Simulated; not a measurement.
**Screening in NH4Br (P-43m)**

Aim: the electronic dielectric constant of NH4Br (P-43m) by perturbation theory and the RPA step of G0W0.

Program: an electronic-structure code. Level of theory: linear response on PBE, plane waves, PAW. Results are calculated unless marked as measured.

## (1) The structure

It takes space group P-43m (No. 215, cubic). Conventional cell: a = 4.000 Å, b = 4.000 Å, c = 4.000 Å, α = 90.00°, β = 90.00°, γ = 90.00°. Nearest to H lie 1 N at 1.03 Å. Nearest to Br lie 4 H at 2.44 Å. N has 4 H at 1.03 Å nearest. Farther neighbours and most contacts between anions are not listed.

The cell and positions come from the Crystallography Open Database and are kept as given unless a step says otherwise. The default PAW set here is soft_2. Its files were made with PBE.

## (2) Response to a homogeneous field

The response to a uniform field gives ε∞, a yardstick for the screening that GW builds on its mesh.

This step: dielectric response by perturbation theory, PBE, plane waves, PAW.

input.yaml reads:

```yaml
crystal:
  lattice:
    - [4.0, 0.0, 0.0]
    - [0.0, 4.0, 0.0]
    - [0.0, 0.0, 4.0]
  atoms:
    - { symbol: H, position: [0.148, 0.148, 0.148] }
    - { symbol: H, position: [0.148, 0.852, 0.852] }
    - { symbol: H, position: [0.852, 0.852, 0.148] }
    - { symbol: H, position: [0.852, 0.148, 0.852] }
    - { symbol: Br, position: [0.5, 0.5, 0.5] }
    - { symbol: "N", position: [0.0, 0.0, 0.0] }
kpoints:
  mp_grid: { grid: [6, 6, 6] }
hamiltonian:
  xc: pbe
scf:
  occupations: { method: fixed }
dielectric: {}
```

Run with:

```bash
dft run input.yaml --threads 3 --pin off --max-ram 64512MiB --backend cuda --events-out ev --progress --plain --runs-dir out --devices 1 --max-vram 24GiB  # rebuilt from the run's record
```

Numbers of over 12 decimals in the logs are rounded to 6 here.

The log of the run:

```text
GPUs: using 1 of 1 available (devices: 1).
Engine: dft, x86_64-unknown-linux-gnu
Pseudopotentials: kind: paw
Pseudopotential: H, paw, valence charge 1, recommended cutoff 420 eV (normal), H.paw
Pseudopotential: Br, paw, valence charge 7, recommended cutoff 420 eV (normal), Br.paw
Pseudopotential: N, paw, valence charge 5, recommended cutoff 420 eV (normal), N.paw
Functional definition: PBE
  parameter kappa = 0.804
  parameter beta = 0.066725
  exchange = pbe_x(kappa = kappa, mu = beta*pi^2/3)
  correlation = pbe_c(beta = beta)
device memory: the entry about to start is reckoned to put 1.1 GiB on a device that reports 60.1 GiB free (of which the cap on the GPU budget leaves the run 24.0 GiB)
GPU FFT provider: cuFFT
GPU libraries: cuBLAS 13.8.2, cuFFT 12.4.0, cuSOLVER 12.3.4
Crystal: 6 atoms, lattice volume = 64.000 Å³
Basis set: ecut = 420 eV, 1237 PW (Γ), exchange–correlation on 54×54×54 points (8 copies of the dense FFT grid, shifted against one another)
Bands: 14, of which v1, the nominal top of the filled ones, is band 8 counted from 1 (7 counted from 0)
Symmetry: 24 space group operations
k-points: 52 of 216 (irreducible under 4 space group operations, time reversal used)
Non-local potential: H, projectors of the file, l = 0: 2, l = 1: 1
Non-local potential: Br, projectors of the file, l = 0: 2, l = 1: 2, l = 2: 2
Non-local potential: N, projectors of the file, l = 0: 2, l = 1: 2, l = 2: 1
PAW form: soft (Blöchl's): semilocal exchange-correlation on the pseudo side does not see the compensation charge
PAW one-centre angular grid: H, 110 points (default); XC on 64 Gauss nodes
PAW one-centre angular grid: Br, 110 points (default); XC on 64 Gauss nodes
PAW one-centre angular grid: N, 110 points (default); XC on 64 Gauss nodes
Initial density: superposition of atomic densities (neutral atoms: chi_scale 0, normalization atom), corrected by the library's trained network
Initial wavefunctions: pseudopotential atomic-orbital guess
GPU buffer pool allocated for 19683 grid points (all kernels)
GPU transforms: local potential and band sums: pruned to the plane-wave sphere, on 27×27×27
Functional: x = pbe(κ = 0.804, μ = 0.219515), c = pbe(β = 0.066725)
SCF iter   1: F=—  HF=-3233.834360 eV  |F-HF|=—  |Δ(HF+E_count)|=         —  Δρ=6.71e-4  dr2=1.82e-4  ethr=1.77e-3  ⟨swp⟩=5.9  Hψ=3699  notcnv=0  defer=197
preconditioner: auto → none  [insulator: Δε(μ)=4.217 eV  Ē_g=15.594 eV  n_scr=6 (ndim 8)  ℏωp=18.6 eV  f_vac=0.000  ε∞_Penn≈2.4]
SCF iter   2: F=—  HF=-3233.832771 eV  |F-HF|=—  |Δ(HF+E_count)|=   1.59e-3  Δρ=3.05e-4  dr2=2.99e-5  ethr=1.14e-6  ⟨swp⟩=3.7  Hψ=1976  notcnv=0  defer=201
SCF iter   3: F=—  HF=-3233.831975 eV  |F-HF|=—  |Δ(HF+E_count)|=   7.96e-4  Δρ=1.37e-4  dr2=9.68e-6  ethr=1.87e-7  ⟨swp⟩=2.0  Hψ=1152  notcnv=0  defer=200
SCF iter   4: F=—  HF=-3233.831978 eV  |F-HF|=—  |Δ(HF+E_count)|=   2.92e-6  Δρ=4.40e-5  dr2=9.67e-7  ethr=6.05e-8  ⟨swp⟩=2.0  Hψ=986  notcnv=0  defer=150
SCF iter   5: F=—  HF=-3233.832000 eV  |F-HF|=—  |Δ(HF+E_count)|=   2.18e-5  Δρ=1.07e-5  dr2=3.92e-8  ethr=6.04e-9  ⟨swp⟩=2.0  Hψ=933  notcnv=0  defer=106
SCF iter   6: F=—  HF=-3233.832000 eV  |F-HF|=—  |Δ(HF+E_count)|=   4.74e-8  Δρ=2.08e-6  dr2=2.93e-9  ethr=2.45e-10  ⟨swp⟩=2.0  Hψ=988  notcnv=0  defer=107
SCF iter   7: F=-3233.832000 eV  HF=-3233.832000 eV  |F-HF|=3.37e-11  |Δ(HF+E_count)|=  1.20e-10  Δρ=2.62e-7  dr2=2.80e-11  ethr=1.00e-12  ⟨swp⟩=7.2  Hψ=3929  notcnv=0
SCF 1 converged in 7 iterations: F = -3233.832000 eV  dr2 = 2.80e-11
  greatest PAW one-centre occupation: 0.914 electrons in one spin orbital (limit 2), on the Br atom at site 4 (counted from 0), in its partial waves of l = 0
the response reads at least the filled bands of the reference SCF and the lowest empty band at each k-point, and that SCF's band table does not vouch for those bands. The notice of the band table in this run's record says why
device memory: the entry about to start is reckoned to put 0.1 GiB on a device that reports 60.1 GiB free (of which the cap on the GPU budget leaves the run 24.0 GiB)
device memory: the entry about to start is reckoned to put 0.8 GiB on a device that reports 60.1 GiB free (of which the cap on the GPU budget leaves the run 24.0 GiB)
DFPT response loops at Γ: preconditioner auto → none (the input reference at scf.mixing.eps_inf says where Resta's filter doesn't serve); β = 0.50; Broyden in place of MSR1
── the response to a field inside a basis, on 6×6×6 k-points: an SCF that follows is theirs, and a resumed run solves both again ──
device memory: the entry about to start is reckoned to put 0.2 GiB on a device that reports 60.0 GiB free (of which the cap on the GPU budget leaves the run 24.0 GiB)
GPU FFT provider: cuFFT
GPU libraries: cuBLAS 13.8.2, cuFFT 12.4.0, cuSOLVER 12.3.4
Bands: 9, of which v1, the nominal top of the filled ones, is band 8 counted from 1 (7 counted from 0)
k-points: 10 of 216 (time reversal used)
Initial density: handed on by an earlier stage of this run
Initial wavefunctions: pseudopotential atomic-orbital guess (no wavefunctions were taken with the density)
GPU buffer pool allocated for 19683 grid points (all kernels)
GPU transforms: band sums: pruned to the plane-wave sphere, on 27×27×27
Eigensolver: Dense (10 Hₖ)
SCF iter   1: F=—  HF=-3233.836441 eV  |F-HF|=—  |Δ(HF+E_count)|=         —  Δρ=4.17e-4  dr2=1.64e-5  ethr=1.00e-1
preconditioner: auto → none  [insulator: Δε(μ)=4.881 eV  Ē_g=13.472 eV  n_scr=6 (ndim 8)  ℏωp=18.6 eV  f_vac=0.000  ε∞_Penn≈2.9]
SCF iter   2: F=—  HF=-3233.836459 eV  |F-HF|=—  |Δ(HF+E_count)|=   1.78e-5  Δρ=2.09e-4  dr2=4.31e-6  ethr=1.03e-7
SCF iter   3: F=—  HF=-3233.836466 eV  |F-HF|=—  |Δ(HF+E_count)|=   7.06e-6  Δρ=6.22e-5  dr2=1.96e-6  ethr=2.69e-8
SCF iter   4: F=-3233.836465 eV  HF=-3233.836465 eV  |F-HF|=4.00e-9  |Δ(HF+E_count)|=   4.47e-7  Δρ=5.24e-6  dr2=6.74e-9  ethr=1.23e-8
SCF 1 converged in 4 iterations: F = -3233.836465 eV  dr2 = 6.74e-9
device memory: the entry about to start is reckoned to put 0.1 GiB on a device that reports 59.9 GiB free (of which the cap on the GPU budget leaves the run 24.0 GiB)
device memory: the entry about to start is reckoned to put 1.1 GiB on a device that reports 59.9 GiB free (of which the cap on the GPU budget leaves the run 23.9 GiB)
DFPT response loops at Γ: mixed as the last ones told, above
SCF converged after 7 iterations
Free energy (F): -3233.832000 eV
Harris-Foulkes:  -3233.832000 eV  (|F-HF|=3.37e-11)
Internal energy: -3233.832000 eV  (E = F + TS)
E sigma→0 (E₀):  -3233.832000 eV
Fermi energy:    1.172341 eV
--- Per-component energies (eV) ---
  E_band       = -94.685236
  E_kinetic    = 321.891105
  E_local      = -642.390965  (includes V_loc(G=0)·N_el)
  E_nonlocal   = 123.267191
  E_hartree    = 181.445136
  E_xc         = -360.075804
  E_vxc        = -225.654180  (∫ρ·V_xc dr)
  E_paw        = -2377.197586  (= ΣΔE_a)
  E_vpaw       = -34.683810  (= ΣTr[D̂ρ^β])
  E_aug_tail   = -0.004877  (compensation charges beyond the density's cutoff)
  E_ewald      = -480.766200
  E_smearing   = -0.000000  (= −TS)
  E_closure    = 0.000000  (closes the sum)
  Σ components = -3233.832000   (vs F -3233.832000, Δ=0.00e0)
--- Band table (eV; the first three rows and the last of 52) ---
  k-point 0: bands = [... 4 lower, -6.5330, 1.0874, 1.0874, 1.0874, 5.3953, 8.1396, 8.1396, 10.9338, ... 2 higher]
  k-point 1: bands = [... 4 lower, -6.5142, 0.5237, 1.0580, 1.0580, 6.0492, 8.3925, 8.7633, 10.8188, ... 2 higher]
  k-point 2: bands = [... 4 lower, -6.4749, -0.3329, 0.9968, 0.9968, 7.3020, 9.1454, 9.6600, 10.6951, ... 2 higher]
  k-point 51: bands = [... 4 lower, -6.7485, -0.2666, -0.2666, -0.2666, 9.0486, 9.0486, 9.0486, 11.3784, ... 2 higher]
--- Dielectric response (ions clamped): 3 representative field directions + reference, inside a basis on a mesh of 216 k-points (Σ response iterations 12) ---
  ε∞ (high-frequency dielectric tensor):
        3.096684    -0.000000     0.000000
       -0.000000     3.096684    -0.000000
        0.000000    -0.000000     3.096684
  Born effective charges Z* (e; rows j = field, columns β = displacement):
    site 0:
         0.54623    0.27765    0.27765
         0.27765    0.54623    0.27765
         0.27765    0.27765    0.54623
    site 1:
         0.54623   -0.27765   -0.27765
        -0.27765    0.54623    0.27765
        -0.27765    0.27765    0.54623
    site 2:
         0.54623    0.27765   -0.27765
         0.27765    0.54623   -0.27765
        -0.27765   -0.27765    0.54623
    site 3:
         0.54623   -0.27765    0.27765
        -0.27765    0.54623   -0.27765
         0.27765   -0.27765    0.54623
    site 4:
        -1.24649    0.00000   -0.00000
        -0.00000   -1.24649    0.00000
        -0.00000    0.00000   -1.24649
    site 5:
        -0.93843    0.00000   -0.00000
         0.00000   -0.93843    0.00000
        -0.00000    0.00000   -0.93843
  Z* charge neutrality: 2.897e-3 e pre-enforcement
  solved inside a basis spanned on kpoints, on 6×6×6 k-points, its susceptibility summed on 10×10×10: ε∞ is read to err by 9.2e-3, Z* by 8.7e-3 e (field_mesh: kpoints solves on kpoints); Z* is corrected for what the basis lacks
```

It took 5 s on 1 × NVIDIA H100 80GB HBM3 (shared by 3 runs) with 3 threads of AMD EPYC 7R13 (Zen 3), shared host; peak memory 1.1 GiB; 8.8 s of CPU time.

The column dr2 measures how far the density is from self-consistency, as an energy; F and HF (Harris–Foulkes) agree once it is small.

Numbers from this step:

| Item | Value |
| --- | --- |
| stated error of ε∞ | 0.0092 |

One over ε∞ averages 0.32, somewhat over the quarter of exact exchange in PBE0.

High-frequency dielectric tensor:

```
3.10 0.00 0.00
0.00 3.10 0.00
0.00 0.00 3.10
```

Born effective charge (e), principal values of the symmetric part by kind of site:

```
atom  atoms with these values    low  middle   high   mean
  H1                        4   0.27    0.27   1.10   0.55
 Br5                        1  -1.25   -1.25  -1.25  -1.25
  N6                        1  -0.94   -0.94  -0.94  -0.94
```

In full for Br5:

```
-1.25  0.00  0.00
 0.00 -1.25  0.00
 0.00  0.00 -1.25
```

## (3) RPA screening from the G0W0 run

G0W0 replaces the xc potential by the self-energy, built once from these orbitals. Only a window of levels is corrected, while the sums run over the empty bands that the input names.

This step: G0W0 on PBE, plane waves, PAW.

input.yaml, as its differences from that of step 2:

```diff
@@ -13,3 +13,3 @@
 kpoints:
-  mp_grid: { grid: [6, 6, 6] }
+  mp_grid: { grid: [4, 4, 4] }
 hamiltonian:
@@ -18,2 +18,7 @@
   occupations: { method: fixed }
-dielectric: {}
+gw:
+  n_empty_bands: 411
+  ecut_chi: 200.0
+  qp_bands: [v2, c2]
+  qp_kpoints: band_edges
+  screening: { model: contour_deformation }
```

The log of the run:

```text
GPUs: using 1 of 1 available (devices: 1).
[...]
GPU FFT provider: cuFFT
GPU libraries: cuBLAS 13.8.2, cuFFT 12.4.0, cuSOLVER 12.3.4
Crystal: 6 atoms, lattice volume = 64.000 Å³
Basis set: ecut = 420 eV, 1237 PW (Γ)
Bands: 14, of which v1, the nominal top of the filled ones, is band 8 counted from 1 (7 counted from 0)
[... 1 set-up line as in the run before ...]
[...]
k-points: 10 of 64 (time reversal used)
[...]
1    10      8.7089    -3.1825    -3.5713    -7.2370  0.8460     9.1941     9.1920  root
[...]
9     7     -0.2638   -18.0944     2.3277   -13.8984  0.7892    -2.1862    -2.1321  root
     9     8     -0.2638   -18.0944     2.3277   -13.8984  0.7892    -2.1862    -2.1321  root
     9     9      9.0492    -5.5747    -3.9508   -10.4173  0.8275     9.9492     9.9410  root
     9    10      9.0492    -5.5747    -3.9508   -10.4173  0.8275     9.9492     9.9410  root
[key lines of the parts left out:]
SCF converged after 6 iterations
Free energy (F): -3233.829217 eV
Fermi energy:    1.175574 eV
```

The job ended after 16 s (1 × NVIDIA H100 80GB HBM3 (shared by 3 runs) with 3 threads; peak memory 1.4 GiB; 16 s of CPU time).

This step gave:

```yaml
bands_summed: 419
rpa_eps_infinity_on_this_mesh_eigenvalues: 2.906, 2.906, 2.906
plane_waves_in_the_screening_matrix: 437
g0w0_gap_on_the_mesh: 6.667 eV
k_of_the_valence_top: 0, -0.5, -0.5
k_of_the_conduction_bottom: 0, 0, 0
starting_gap_on_the_mesh: 4.221 eV
least_direct_g0w0_gap_on_the_computed_points: 6.747 eV
```

The gap on the mesh goes from 4.22 eV to 6.67 eV, a correction of +2.45 eV. Between the two edge states, bare exchange in place of the xc potential would open the gap by 7.97 eV, and correlation takes back 5.53 eV.

Mean over the mesh in bins of 0.25 1/Å. Table of static inverse dielectric function, diagonal by length of q+G:

```
length of q+G (Å⁻¹)  static inverse dielectric function, diagonal
               0.50                                         0.397
               0.73                                         0.434
               0.96                                         0.488
               1.25                                         0.545
               1.52                                         0.611
               1.76                                         0.661
               2.03                                         0.716
               2.27                                         0.758
               2.50                                         0.794
               2.75                                         0.826
               3.00                                         0.851
               3.24                                         0.873
               3.49                                         0.892
               3.74                                         0.908
               4.01                                         0.923
               4.26                                         0.935
               4.50                                         0.945
               4.77                                         0.954
               5.01                                         0.961
               5.26                                         0.967
               5.51                                         0.972
               5.74                                         0.977
               6.00                                         0.981
               6.25                                         0.984
               6.49                                         0.987
               6.75                                         0.989
               7.01                                         0.992
               7.19                                         0.993
```

## (4) The values together

Times are wall times on 1 × NVIDIA H100 80GB HBM3 (shared by 3 runs) with 3 threads of AMD EPYC 7R13 (Zen 3), shared host, good to a factor of about two.

```
                                          method                            mesh  ε∞, low  middle  high  mean  time
perturbation theory (local fields and xc kernel)  6×6×6 (response on 216 points)     3.10    3.10  3.10  3.10   5 s
           RPA with local fields, on the GW mesh                           4×4×4     2.91    2.91  2.91  2.91  16 s
```

## (5) Summary of results

* perturbation theory (local fields and xc kernel): 3.10, 3.10, 3.10
* RPA with local fields, on the GW mesh: 2.91, 2.91, 2.91

Mean Born effective charge: H1 0.55, Br5 -1.25, N6 -0.94 e. The RPA values on the 4×4×4 mesh average 0.94 times those of perturbation theory (means 2.91 and 3.10). Without the xc kernel RPA should lie a little lower, as the mean does. PBE usually puts the gap too low, which tends to raise ε∞. Ions are clamped, so the lattice part of the static constant is not in these numbers.

[Paths, hosts, dates, memory and timing lines, banners, echoed tables and standing remarks are left out of the program output.]

[Logs are printed without paths, hosts, clocks, repeated set-up lines and the standing remarks that a program may print on its own settings, such as how far it seeks lower states.]

[Runs of the session that timed out or met a known fault of the program may be left out.]

[Cells called generated may have been cut or substituted from an entry of the Crystallography Open Database or the Materials Project.]

[Hosts, paths, dates, database ids (printed as entryN), source tags and the programs' standing remarks are cut or masked in the printed files.]
